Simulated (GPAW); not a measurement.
Two runs on BiTeI (P3m1).

```xyz
3
Lattice="4.3391 0.0000 0.0000 -2.1696 3.7578 0.0000 0.0000 0.0000 6.8540" Properties=species:S:1:pos:R:3 pbc="T T T"
Bi    0.0000    0.0000    6.3148
Te    2.1696    1.2526    4.7079
I     0.0000    2.5052    1.4468
```

The lattice is a measured one from papers, the positions are the Materials Project's; both are kept fixed. Spin-orbit coupling is left out unless a run names it.

The first (GPAW, G0W0 on LDA, PAW, 3×3×4 mesh, 253 bands, screening to 100 eV, Godby-Needs plasmon pole) moved the gap on the mesh from 1.20 eV to 1.70 eV.

**Question.** What gap does the second give (GPAW, G0W0 with rALDA vertex on LDA, PAW, 3×3×4 mesh, 117 bands, screening to 60 eV, Godby-Needs plasmon pole)?

1.69 eV, that is −0.01 eV from the first. 

These stock PAW sets were not made for GW; the filled d or f shell of I and Te lies in the frozen core, which bears on start and correction.

In the G0W0 with rALDA vertex run levels were corrected at 2 k points alone, so a gap called «on the mesh» is the least over those, and an edge elsewhere would be missed.

Wall times in the study that this comes from, which may hold more runs than are used here (GPAW, LDA, BiTeI, 3 atoms, k-mesh 3×3×4, cutoff 450 eV), all on 4 MPI ranks of Intel Xeon Platinum 8488C (Sapphire Rapids), shared host:

| run | bands | screening cutoff | frequencies | wall time |
| --- | --- | --- | --- | --- |
| states at fixed density | 263 | – | – | 32 s |
| GW | 253 | 100 eV | plasmon pole | 15 min |
| GW | 117 | 60 eV | plasmon pole | 3.3 min |

Each time is that of one step. Some steps read the files of earlier runs, which need not all be listed here.

[Paths, hosts, dates, memory and timing lines, banners, echoed tables and standing remarks are left out of the program output.]

[Logs are printed without paths, hosts, clocks, repeated set-up lines and the standing remarks that a program may print on its own settings, such as how far it seeks lower states.]

[Runs of the session that timed out or met a known fault of the program may be left out.]

[Hosts, paths, dates, database ids (printed as entryN), source tags and the programs' standing remarks are cut or masked in the printed files.]
